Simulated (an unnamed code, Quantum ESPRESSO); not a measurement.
# LiCl (P6_3mc): zone-centre phonons

Which modes does LiCl (P6_3mc) have at the zone centre?

Main program and level: Quantum ESPRESSO 7.5; DFT LDA, scalar-relativistic, plane waves, GBRV ultrasoft pseudopotentials.

## 1. The starting structure

It takes space group P6_3mc (No. 186, hexagonal). The conventional cell has a = 3.925 Å, b = 3.925 Å, c = 6.357 Å, α = 90.00°, β = 90.00°, γ = 120.00°. Nearest to Li lie 4 Cl at 2.40 Å. Cl has 4 Li at 2.40 Å nearest. Farther neighbours and most contacts between anions are not listed.

## 2. A first look

A cheap run with smearing and empty bands tells whether the crystal has a gap, which decides between fixed occupations and smearing later on.

probe.in reads:

```
&CONTROL
  calculation = 'scf'
  prefix      = 'x'
  outdir      = './tmp'
  pseudo_dir  = './pseudo'
  tprnfor     = .true.
  tstress     = .true.
  verbosity   = 'high'
/
&SYSTEM
  ibrav       = 0
  nat         = 4
  ntyp        = 2
  ecutwfc     = 45.0
  ecutrho     = 270.0
  occupations = 'smearing'
  smearing    = 'gaussian'
  degauss     = 0.01
/
&ELECTRONS
  conv_thr         = 1.0d-07
  mixing_beta      = 0.7
  electron_maxstep = 100
/
ATOMIC_SPECIES
 Li      6.9400  Li.upf
 Cl     35.4500  Cl.upf
CELL_PARAMETERS angstrom
     3.924882210    0.000000000    0.000000000
    -1.962441100    3.399047700    0.000000000
     0.000000000    0.000000000    6.357161000
ATOMIC_POSITIONS crystal
 Li     0.666666670   0.333333330   0.876017000
 Li     0.333333330   0.666666670   0.376017000
 Cl     0.666666670   0.333333330   0.498984000
 Cl     0.333333330   0.666666670   0.998984000
K_POINTS automatic
 6 6 4 0 0 0
```

The run is started by

```
$ OMP_NUM_THREADS=1 mpirun -n 4 pw.x -nk 4 -in probe.in > probe.out
```

Output:

```text
[banners, grids, parts of the stress and lines that vanish by symmetry left out]
Program PWSCF v.7.5
     Message from routine setup:
     using ibrav=0 with symmetry is DISCOURAGED, use correct ibrav instead
[...]
kinetic-energy cutoff     =      45.0000  Ry
     charge density cutoff     =     270.0000  Ry
     scf convergence threshold =      1.0E-07
[...]
Exchange-correlation=  SLA  PZ   NOGX NOGC
                           (   1   1   0   0   0   0   0)
[...]
12 Sym. Ops. (no inversion) found ( 6 have fractional translation)
[...]
(     0          1          0      )
                  (     0          0          1      )
[...]
(  0.0000000  1.0000000  0.0000000 )
                  (  0.0000000  0.0000000  1.0000000 )
[...]
(     0         -1          0      )       (  0.0000000 )
[...]
( -0.8660254 -0.5000000  0.0000000 )
                  (  0.0000000  0.0000000  1.0000000 )
[...]
number of k points=    21  Gaussian smearing, width (Ry)=  0.0100
[...]
c_bands:  1 eigenvalues not converged
[...]
End of self-consistent calculation
[...]
the Fermi energy is     4.2035 ev
!    total energy              =     -95.70329469 Ry
[...]
convergence has been achieved in   6 iterations
[...]
atom    1 type  1   force =     0.00000000    0.00000000    0.00060506
     atom    2 type  1   force =     0.00000000    0.00000000    0.00060506
     atom    3 type  2   force =    -0.00000000   -0.00000000   -0.00060506
     atom    4 type  2   force =     0.00000000   -0.00000000   -0.00060506
[...]
Total force =     0.001210     Total SCF correction =     0.000028
[...]
total   stress  (Ry/bohr**3)                   (kbar)     P=      -27.30
[...]
XML data file, charge density, pseudopotentials, collected wavefunctions

   JOB DONE.
```

Elapsed: 4.2 s, on 4 MPI ranks of Arm Neoverse V2, shared host; 17 s of CPU time.

Numbers from this step:

```
volume per atom   : 21.20 Å³
pressure          : -2.730 GPa
gap on the k-mesh : 5.514 eV
```

A gap of 5.5 eV opens on this mesh, so the crystal is taken as an insulator; the start stands at -2.7 GPa.

## 3. Relaxation

The harmonic expansion starts where the forces on the atoms vanish, and stress shifts the frequencies, so cell and atoms are relaxed with tight thresholds.

relax.in reads:

```
&CONTROL
  calculation   = 'vc-relax'
  prefix        = 'x'
  outdir        = './tmp'
  pseudo_dir    = './pseudo'
  tprnfor       = .true.
  tstress       = .true.
  forc_conv_thr = 2.0d-05
  etot_conv_thr = 1.0d-07
  nstep         = 40
/
&SYSTEM
  ibrav       = 0
  nat         = 4
  ntyp        = 2
  ecutwfc     = 45.0
  ecutrho     = 270.0
  occupations = 'fixed'
  nbnd        = 12
/
&ELECTRONS
  conv_thr         = 1.0d-11
  mixing_beta      = 0.7
  electron_maxstep = 100
/
&IONS
/
&CELL
  press_conv_thr = 0.1
/
ATOMIC_SPECIES
 Li      6.9400  Li.upf
 Cl     35.4500  Cl.upf
CELL_PARAMETERS angstrom
     3.924882210    0.000000000    0.000000000
    -1.962441100    3.399047700    0.000000000
     0.000000000    0.000000000    6.357161000
ATOMIC_POSITIONS crystal
 Li     0.666666670   0.333333330   0.876017000
 Li     0.333333330   0.666666670   0.376017000
 Cl     0.666666670   0.333333330   0.498984000
 Cl     0.333333330   0.666666670   0.998984000
K_POINTS automatic
 6 6 4 0 0 0
```

The run is started by

```
$ OMP_NUM_THREADS=1 mpirun -n 4 pw.x -nk 4 -in relax.in > relax.out
```

Output:

```text
[banners, grids, parts of the stress and lines that vanish by symmetry left out]
[banner, memory and clock lines left out]
Program PWSCF v.7.5

[...]
kinetic-energy cutoff     =      45.0000  Ry
     charge density cutoff     =     270.0000  Ry
     scf convergence threshold =      1.0E-11
[...]
energy convergence thresh.=      1.0E-07
     force convergence thresh. =      2.0E-05
     press convergence thresh. =      1.0E-01
     Exchange-correlation=  SLA  PZ   NOGX NOGC
                           (   1   1   0   0   0   0   0)
[...]
12 Sym. Ops. (no inversion) found ( 6 have fractional translation)
[...]
number of k points=    21
[...]
End of self-consistent calculation
[...]
highest occupied, lowest unoccupied level (ev):    -0.6963    4.8179
!    total energy              =     -95.70329465 Ry
[...]
convergence has been achieved in  10 iterations
[...]
atom    1 type  1   force =     0.00000000   -0.00000000    0.00060937
     atom    2 type  1   force =    -0.00000000   -0.00000000    0.00060937
     atom    3 type  2   force =     0.00000000   -0.00000000   -0.00060937
     atom    4 type  2   force =     0.00000000    0.00000000   -0.00060937
     Total force =     0.001219     Total SCF correction =     0.000001
[...]
total   stress  (Ry/bohr**3)                   (kbar)     P=      -27.29
[...]
number of bfgs steps    =   0
[...]
CELL_PARAMETERS (angstrom)
[...]
ATOMIC_POSITIONS (crystal)
Li               0.6666666700        0.3333333300        0.8760677249
Li               0.3333333300        0.6666666700        0.3760677249
Cl               0.6666666700        0.3333333300        0.4989332751
Cl               0.3333333300        0.6666666700        0.9989332751
[...]
New effective cutoffs (rho, wfc):  272.49   45.43
[...]
End of self-consistent calculation
[...]
highest occupied, lowest unoccupied level (ev):    -0.6052    4.9537
!    total energy              =     -95.70469299 Ry
[...]
convergence has been achieved in   7 iterations
[...]
atom    1 type  1   force =    -0.00000000    0.00000000    0.00060514
     atom    2 type  1   force =    -0.00000000   -0.00000000    0.00060514
     atom    3 type  2   force =     0.00000000    0.00000000   -0.00060514
     atom    4 type  2   force =    -0.00000000   -0.00000000   -0.00060514
     Total force =     0.001210     Total SCF correction =     0.000000
[...]
total   stress  (Ry/bohr**3)                   (kbar)     P=      -24.74
[...]
number of bfgs steps    =   1
[...]
WARNING: bfgs curvature condition failed, Theta= 0.890
[...]
CELL_PARAMETERS (angstrom)
[...]
ATOMIC_POSITIONS (crystal)
[...]
New effective cutoffs (rho, wfc):  276.31   46.10
[...]
End of self-consistent calculation
[...]
highest occupied, lowest unoccupied level (ev):    -0.4648    5.1626
!    total energy              =     -95.70649746 Ry
[...]
convergence has been achieved in   7 iterations
[...]
atom    1 type  1   force =     0.00000000    0.00000000    0.00059635
     atom    2 type  1   force =     0.00000000    0.00000000    0.00059635
     atom    3 type  2   force =     0.00000000   -0.00000000   -0.00059635
     atom    4 type  2   force =    -0.00000000   -0.00000000   -0.00059635
     Total force =     0.001193     Total SCF correction =     0.000000
[...]
number of bfgs steps    =  12
[...]
highest occupied, lowest unoccupied level (ev):     0.1807    6.0336
!    total energy              =     -95.70978869 Ry
[...]
convergence has been achieved in   6 iterations
[...]
Total force =     0.000238     Total SCF correction =     0.000000
[...]
total   stress  (Ry/bohr**3)                   (kbar)     P=        0.08
[...]
number of bfgs steps    =  13
[...]
highest occupied, lowest unoccupied level (ev):     0.1782    6.0295
!    total energy              =     -95.70978892 Ry
[...]
convergence has been achieved in   6 iterations
[...]
Total force =     0.000143     Total SCF correction =     0.000001
[...]
total   stress  (Ry/bohr**3)                   (kbar)     P=       -0.03
[...]
number of bfgs steps    =  14
[...]
New effective cutoffs (rho, wfc):  298.66   49.85
[...]
highest occupied, lowest unoccupied level (ev):     0.1771    6.0286
!    total energy              =     -95.70978898 Ry
[...]
convergence has been achieved in   5 iterations
[...]
Total force =     0.000071     Total SCF correction =     0.000000
[...]
total   stress  (Ry/bohr**3)                   (kbar)     P=       -0.05
[...]
number of bfgs steps    =  15
[...]
CELL_PARAMETERS (angstrom)
[...]
ATOMIC_POSITIONS (crystal)
[...]
New effective cutoffs (rho, wfc):  298.66   49.85
[...]
End of self-consistent calculation
[...]
highest occupied, lowest unoccupied level (ev):     0.1770    6.0292
!    total energy              =     -95.70978901 Ry
[...]
convergence has been achieved in   5 iterations
[...]
atom    1 type  1   force =     0.00000000   -0.00000000   -0.00000750
     atom    2 type  1   force =    -0.00000000   -0.00000000   -0.00000750
     atom    3 type  2   force =     0.00000000   -0.00000000    0.00000750
     atom    4 type  2   force =     0.00000000   -0.00000000    0.00000750
     Total force =     0.000015     Total SCF correction =     0.000001
[...]
total   stress  (Ry/bohr**3)                   (kbar)     P=       -0.04
[...]
bfgs converged in  17 scf cycles and  16 bfgs steps
[...]
End of BFGS Geometry Optimization
     Final enthalpy           =     -95.7097890128 Ry
     File ./tmp/x.bfgs deleted, as requested
[...]
CELL_PARAMETERS (angstrom)
[...]
ATOMIC_POSITIONS (crystal)
[...]
Cl               0.6666666700        0.3333333300        0.4960184082
Cl               0.3333333300        0.6666666700        0.9960184082
[...]
Final scf calculation at the relaxed structure.
[...]
kinetic-energy cutoff     =      45.0000  Ry
     charge density cutoff     =     270.0000  Ry
     scf convergence threshold =      1.0E-13
[...]
press convergence thresh. =      1.0E-01
     Exchange-correlation=  SLA  PZ   NOGX NOGC
                           (   1   1   0   0   0   0   0)
[...]
12 Sym. Ops. (no inversion) found ( 6 have fractional translation)
[...]
number of k points=    21
[...]
c_bands:  1 eigenvalues not converged
[...]
End of self-consistent calculation
[...]
highest occupied, lowest unoccupied level (ev):     0.1770    6.0293
!    total energy              =     -95.70972128 Ry
[...]
convergence has been achieved in  10 iterations
[...]
atom    1 type  1   force =     0.00000000    0.00000000   -0.00000275
     atom    2 type  1   force =    -0.00000000   -0.00000000   -0.00000275
     atom    3 type  2   force =    -0.00000000   -0.00000000    0.00000275
     atom    4 type  2   force =    -0.00000000    0.00000000    0.00000275
     Total force =     0.000006     Total SCF correction =     0.000000
[...]
total   stress  (Ry/bohr**3)                   (kbar)     P=        0.01
[...]
XML data file, charge density, pseudopotentials, collected wavefunctions
```

Run time: 57 s. Hardware: 4 MPI ranks; 3.8 min of CPU time.

Relaxation path:

| step | energy less that of the first step (eV) | largest force (eV/Å) | pressure (GPa) | volume (Å³) |
| --- | --- | --- | --- | --- |
| 1 | 0.0000 | 0.0157 | -2.73 | 84.81 |
| 2 | -0.0190 | 0.0156 | -2.47 | 83.64 |
| 3 | -0.0436 | 0.0153 | -2.06 | 81.90 |
| 4 | -0.0707 | 0.0148 | -1.35 | 79.35 |
| 5 | -0.0875 | 0.0142 | -0.06 | 75.66 |
| 6 | -0.0876 | 0.0137 | 0.01 | 75.48 |
| 7 | -0.0876 | 0.0130 | 0.03 | 75.44 |
| 8 | -0.0877 | 0.0121 | 0.04 | 75.41 |
| 9 | -0.0878 | 0.0106 | 0.05 | 75.39 |
| 10 | -0.0879 | 0.0083 | 0.06 | 75.37 |
| 11 | -0.0881 | 0.0050 | 0.05 | 75.37 |
| 12 | -0.0883 | 0.0007 | 0.04 | 75.40 |
| 13 | -0.0884 | 0.0033 | 0.02 | 75.45 |
| 14 | -0.0884 | 0.0031 | 0.01 | 75.47 |
| 15 | -0.0884 | 0.0018 | 0.00 | 75.50 |
| 16 | -0.0884 | 0.0009 | -0.01 | 75.51 |
| 17 | -0.0884 | 0.0002 | 0.00 | 75.50 |
| 18 | -0.0874 | 0.0001 | 0.00 | 75.50 |

| conventional cell, symmetrised | before | after | change |
| --- | --- | --- | --- |
| a (Å) | 3.925 | 3.800 | -3.2 % |
| b (Å) | 3.925 | 3.800 | -3.2 % |
| c (Å) | 6.357 | 6.037 | -5.0 % |
| volume (Å³/atom) | 21.20 | 18.88 | -11.0 % |

The atoms that moved most (Å, as changes of fractional coordinates times the final cell):

| atom | dx | dy | dz | length |
| --- | --- | --- | --- | --- |
| Li2 | 0.000 | 0.000 | 0.018 | 0.018 |
| Cl4 | 0.000 | 0.000 | -0.018 | 0.018 |
| Cl3 | 0.000 | 0.000 | -0.018 | 0.018 |
| Li1 | 0.000 | 0.000 | 0.018 | 0.018 |

The last row of the table of steps is pw.x's closing run on a basis chosen anew for the final cell, so its energy can jump.

This step gave:

```yaml
volume_per_atom: 18.88 Å³
pressure: 0.001 GPa
gap_on_the_k_mesh: 5.852 eV
```

The volume changes by -11.0 % from the cell with which this run began.

## 4. Ground state

Perturbation theory inherits every error of the wavefunctions, so the threshold is set near the limit of the arithmetic. With a gap, occupations are fixed, which also allows the response to an electric field.

scf.in reads:

```
&CONTROL
  calculation = 'scf'
  prefix      = 'x'
  outdir      = './tmp'
  pseudo_dir  = './pseudo'
  tprnfor     = .true.
  tstress     = .true.
/
&SYSTEM
  ibrav       = 0
  nat         = 4
  ntyp        = 2
  ecutwfc     = 45.0
  ecutrho     = 270.0
  occupations = 'fixed'
  nbnd        = 12
/
&ELECTRONS
  conv_thr         = 1.0d-12
  mixing_beta      = 0.7
  electron_maxstep = 100
/
ATOMIC_SPECIES
 Li      6.9400  Li.upf
 Cl     35.4500  Cl.upf
CELL_PARAMETERS angstrom
     3.800186527    0.000000000    0.000000000
    -1.900093261    3.291058073    0.000000000
     0.000000000    0.000000000    6.036912682
ATOMIC_POSITIONS crystal
 Li     0.666666667   0.333333333   0.878982592
 Li     0.333333333   0.666666667   0.378982592
 Cl     0.666666667   0.333333333   0.496018408
 Cl     0.333333333   0.666666667   0.996018408
K_POINTS automatic
 6 6 4 0 0 0
```

The run is started by

```
$ OMP_NUM_THREADS=1 mpirun -n 4 pw.x -nk 4 -in scf.in > scf.out
```

Output:

```text
[banners, grids, parts of the stress and lines that vanish by symmetry left out]
[banner, memory and clock lines left out]
Program PWSCF v.7.5

[...]
kinetic-energy cutoff     =      45.0000  Ry
     charge density cutoff     =     270.0000  Ry
     scf convergence threshold =      1.0E-12
[...]
Exchange-correlation=  SLA  PZ   NOGX NOGC
                           (   1   1   0   0   0   0   0)
[...]
12 Sym. Ops. (no inversion) found ( 6 have fractional translation)
[...]
number of k points=    21
[...]
End of self-consistent calculation
[...]
highest occupied, lowest unoccupied level (ev):     0.1770    6.0293
!    total energy              =     -95.70972129 Ry
[...]
convergence has been achieved in  11 iterations
[...]
atom    1 type  1   force =     0.00000000    0.00000000   -0.00000252
     atom    2 type  1   force =    -0.00000000   -0.00000000   -0.00000252
     atom    3 type  2   force =    -0.00000000   -0.00000000    0.00000252
     atom    4 type  2   force =     0.00000000   -0.00000000    0.00000252
     Total force =     0.000005     Total SCF correction =     0.000002
[...]
total   stress  (Ry/bohr**3)                   (kbar)     P=        0.01
[...]
XML data file, charge density, pseudopotentials, collected wavefunctions
```

It took 5.5 s on 4 MPI ranks; 22 s of CPU time.

The cell stands at 0.001 GPa, close enough for phonons.

(Continued in part 2 of 3.)

[Host names and launcher messages were left out of these logs when they were recorded.]

[Logs are printed without paths, hosts, clocks, repeated set-up lines and the standing remarks that a program may print on its own settings, such as how far it seeks lower states.]

[Hosts, paths, dates, database ids (printed as entryN), source tags and the programs' standing remarks are cut or masked in the printed files.]
